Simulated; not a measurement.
## IrSI (model structure): second-harmonic generation and kin

How strongly does IrSI (model structure) double the frequency of light? The structure is a model built here, which may or may not match a known phase.

Program: an electronic-structure code. Level of theory: DFT, PBE, plane-wave PAW, default files, scalar-relativistic, independent-particle optical response without local fields. Results are calculated unless marked as measured.

This is a report of a sequence of runs, with most program output left out.

### Step 1. The structure

The cell holds 3 atoms: 1 Ir, 1 I and 1 S. Cell: a = 3.680 Å, b = 3.680 Å, c = 29.319 Å, α = 90.0°, β = 90.0°, γ = 120.0°. All Co replaced by Ir in a single layer of CoSI. Vacuum lies along c. The height across the vacuum is the one that the program set for its solve, not the one typed.

### Step 2. Relaxation

Spectra hang on bond lengths, so the cell is first brought to its minimum.

This step: DFT, PBE, plane-wave PAW, default files, scalar-relativistic, relaxation.

Contents of input.yaml:

```yaml
crystal:
  lattice:
    - [3.67985671, 0.0, 0.0]
    - [-1.841804, 3.18576576, 0.0]
    - [0.0, 0.0, 18.66226539]
  atoms:
    - { symbol: Ir, position: [0.0, 0.0, 0.51584823] }
    - { symbol: I, position: [0.33589816, 0.66410184, 0.42607001] }
    - { symbol: S, position: [0.66656581, 0.33343419, 0.57392999] }
  periodic: [true, true, false]
kpoints:
  mp_grid: { grid: [8, 8, 1] }
scf:
  occupations: { method: fermi_dirac, width: 0.05 }
hamiltonian:
  xc: pbe
  pseudopotentials: { kind: paw }
output:
  forces: true
  stress: true
relax:
  f_tol: 0.02
  max_steps: 50
  cell: {}
```

Run with:

```
$ dft run input.yaml --threads 4 --pin off --max-ram 8192MiB --backend cpu --events-out ev --progress --plain --runs-dir out
```

Wall time 20 s (4 threads of Intel Xeon Platinum 8488C (Sapphire Rapids), shared host); peak memory 0.75 GiB.

With the open boundary the program solves in a cell lengthened to 29.3 Å along the normal; volumes below are of that cell.

Step by step:

```tsv
step	energy less that of the first step (eV)	largest force component (eV/Å)	volume (Å³)
1	0.0000	0.6859	343.71
2	-0.0002	0.8773	338.65
3	-0.0296	0.0492	341.89
4	-0.0312	0.1174	339.94
5	-0.0327	0.0987	337.45
6	-0.0332	0.0009	336.46
7*	-0.0329	0.0008	336.46
```

Relaxation steps marked * repeat the geometry before them on a plane-wave basis chosen anew for their cell, so energy and pressure can jump there. Relaxation step 2 was tried and not accepted.

Forces are held to the 2 operations that the run works with; a distortion that breaks them can't arise in this run.

```tsv
cell as run	before	after	change
a (Å)	3.680	3.640	-1.1 %
b (Å)	3.680	3.640	-1.1 %
γ (°)	120.03	120.00	-0.0 %
```

The atoms that moved most (Å, along periodic axes as changes of fractional coordinates times the final cell, across vacuum about the mean position):

```tsv
atom	dx	dy	dz	length
I2	-0.010	0.006	-0.095	0.096
S3	0.005	-0.003	0.069	0.070
Ir1	0.005	-0.003	0.026	0.026
```

Final coordinates:

```cif
data_structure
_symmetry_space_group_name_H-M 'P 1'
_symmetry_Int_Tables_number 1
_cell_length_a 3.6402
_cell_length_b 3.6402
_cell_length_c 29.3188
_cell_angle_alpha 90.000
_cell_angle_beta 90.000
_cell_angle_gamma 120.001
_cell_volume 336.46
loop_
_atom_site_label
_atom_site_type_symbol
_atom_site_fract_x
_atom_site_fract_y
_atom_site_fract_z
_atom_site_occupancy
Ir1 Ir 0.00083 0.99917 0.32922 1
I2 I 0.33414 0.66586 0.26797 1
S3 S 0.66750 0.33250 0.36769 1
```

The relaxation ends with a largest force component of 8.0e-4 eV/Å.

### Step 3. Ground state and bands

First the ground state: is it a metal or has it a gap?

This step: DFT, PBE, plane-wave PAW, default files, scalar-relativistic, ground state.

Contents of input.yaml:

```yaml
crystal:
  lattice:
    - [3.6402390401, 0.0010432255, 0.0]
    - [-1.8210718191, 3.1519896553, 0.0]
    - [0.0, 0.0, 29.3188043746]
  atoms:
    - { symbol: Ir, position: [0.000825085, -0.000825085, 0.3292233092] }
    - { symbol: I, position: [0.3341379831, 0.6658620169, 0.2679684679] }
    - { symbol: S, position: [0.6675009019, 0.3324990981, 0.3676893823] }
  periodic: [true, true, false]
kpoints:
  mp_grid: { grid: [8, 8, 1] }
  band_path:
    path:
      - [0.0, 0.0, 0.0]
      - [0.0, -0.5, 0.0]
      - [0.33333333, -0.66666667, 0.0]
      - [0.0, 0.0, 0.0]
    npoints: 20
scf:
  occupations: { method: fermi_dirac, width: 0.05 }
  n_extra_bands: 7
hamiltonian:
  xc: pbe
  pseudopotentials: { kind: paw }
output:
  forces: true
  stress: true
  populations: true
  write_bands: true
  write_density: true
  write_potential: true
  elf: true
  volumetric_format: npy
```

Wall time 8.1 s (4 threads); peak memory 0.86 GiB.

This step gave:

| Property | Result |
| --- | --- |
| free energy | -20350.4367 eV |
| Fermi energy | -4.539 eV |
| gap by band count | 0.7162 eV |
| electrons | 40 |
| symmetry operations | 2 |
| gap on the path | 0.6365 eV |
| least direct gap on the path | 1.322 eV |

There is a gap, 0.64 eV on the path.

### Step 4. Spectrum

With the density converged, the vertical transitions are summed over the zone.

This step: DFT, PBE, plane-wave PAW, default files, scalar-relativistic, independent-particle optical response without local fields.

input.yaml, the sections that differ from step 3:

```yaml
kpoints:
  mp_grid: { grid: [8, 8, 1] }
scf:
  occupations: { method: fixed }
output:
  optics:
    e_range: [0, 12]
    de: 0.05
    sigma: 0.1
    nscf_kmesh: { grid: [15, 15, 1] }
    bands: { spectra_wanted_up_to: 12 }
# crystal, hamiltonian: as in step 3
```

Wall time 63 s (4 threads); peak memory 1.9 GiB.

Numbers from this step:

- static polarisability along x: 8.615 Å
- onset (0.5 % absorbance, or the direct gap if higher): 1.323 eV
- strongest absorbance peak: 4.187 eV
- peak absorbance: 17.20 %
- least direct gap on the mesh: 1.323 eV
- bands summed: 64
- spectra valid up to: 17.78 eV
- program's estimate of the k-sum error in Im epsilon: 0.11 %
- electrons in the f-sum: 22.59

The absorbance of the free sheet, E ∥ x or y has structure finer than the step of the table below, so its rows give means over 0.25 eV, whole bins alone (the curve runs from 0 to 12 eV). Peaks (eV: height): 1.550: 16.6, 2.200: 15.1, 2.850: 16.1, 4.200: 17.1, 4.500: 16.5, 9.850: 14.8, 11.300: 14.4.

The absorbance of the free sheet, E ∥ x or y by photon energy; means over each step:

photon energy (eV), absorbance of the free sheet, E ∥ x or y (%) and a bar:
```
     0.75        0.0 
     1.00        0.0 
     1.25        1.6 ###
     1.50       13.0 ##########################
     1.75       10.1 ####################
     2.00       11.3 ######################
     2.25       14.4 ############################
     2.50        9.8 ###################
     2.75       13.6 ###########################
     3.00        9.2 ##################
     3.25        7.9 ################
     3.50        5.3 ##########
     3.75        0.6 #
     4.00        5.2 ##########
     4.25       14.7 #############################
     4.50       15.3 ##############################
     4.75       12.2 ########################
     5.00        9.0 ##################
     5.25        9.7 ###################
     5.50       12.3 ########################
     5.75        9.8 ###################
     6.00        8.8 #################
     6.25       11.4 ######################
     6.50       13.7 ###########################
     6.75       13.0 ##########################
     7.00       11.1 ######################
     7.25       10.2 ####################
     7.50       10.1 ####################
     7.75       10.0 ####################
     8.00        9.7 ###################
     8.25       10.1 ####################
     8.50       10.3 ####################
     8.75       11.2 ######################
     9.00       10.9 #####################
     9.25       11.0 ######################
     9.50       10.8 #####################
     9.75       13.6 ###########################
    10.00       13.3 ##########################
    10.25       13.3 ##########################
    10.50       14.3 ############################
    10.75       12.0 ########################
    11.00       10.9 ######################
    11.25       13.7 ###########################
    11.50       11.6 #######################
    11.75       10.9 ######################
```

### Step 5. Second-order susceptibility

Perturbation theory gives the static χ(2) as a third derivative of the energy, with local fields and without empty bands; it vanishes with a centre of inversion.

This step: DFT, PBE, plane-wave PAW, default files, scalar-relativistic, static second-order response by perturbation theory.

input.yaml, as its differences from that of step 4:

```diff
@@ -17,8 +17,3 @@
   pseudopotentials: { kind: paw }
-output:
-  optics:
-    e_range: [0, 12]
-    de: 0.05
-    sigma: 0.1
-    nscf_kmesh: { grid: [15, 15, 1] }
-    bands: { spectra_wanted_up_to: 12 }
+dielectric:
+  raman: true
```

It took 8.4 min on 4 threads; peak memory 2.8 GiB; 31 min of CPU time.

This step gave:

| Quantity | Value |
| --- | --- |
| largest chi(2) component at low energy | 289.8 nm pm/V |

Static second-order susceptibility; symmetry ties some of these components together, cell value times cell height. Chi2, by row:

```tsv
component	χ(2) (nm·pm/V)
xxy	289.8
xxz	20.91
yyy	-289.8
yyz	20.92
```

### Step 6. Summary of results

- gap on the path: 0.636 eV
- least direct gap on the path: 1.32 eV
- static polarisability along x: 8.61 Å
- onset (0.5 % absorbance, or the direct gap if higher): 1.32 eV
- strongest absorbance peak: 4.19 eV
- peak absorbance: 17.2 %
- largest chi(2) component at low energy (second-order susceptibility): 290 nm pm/V

In words: The largest component at low energy is 290 nm pm/V. In the base spectrum excitons and phonon-assisted transitions are missing, and so are local fields; PBE gaps are as a rule too small, which pulls the onset down and the polarisability up. In the base run ε includes the program's bounded estimate of what the bands above those summed add. Spin-orbit coupling is left out although heavy atoms are present. In the base run the cell is 29.3 Å high, and the in-plane polarisability is (ε − 1) times that height over 4π; a run in another cell uses its own height.

[Logs are printed without paths, hosts, clocks, repeated set-up lines and the standing remarks that a program may print on its own settings, such as how far it seeks lower states.]

[Hosts, paths, dates, database ids (printed as entryN), source tags and the programs' standing remarks are cut or masked in the printed files.]
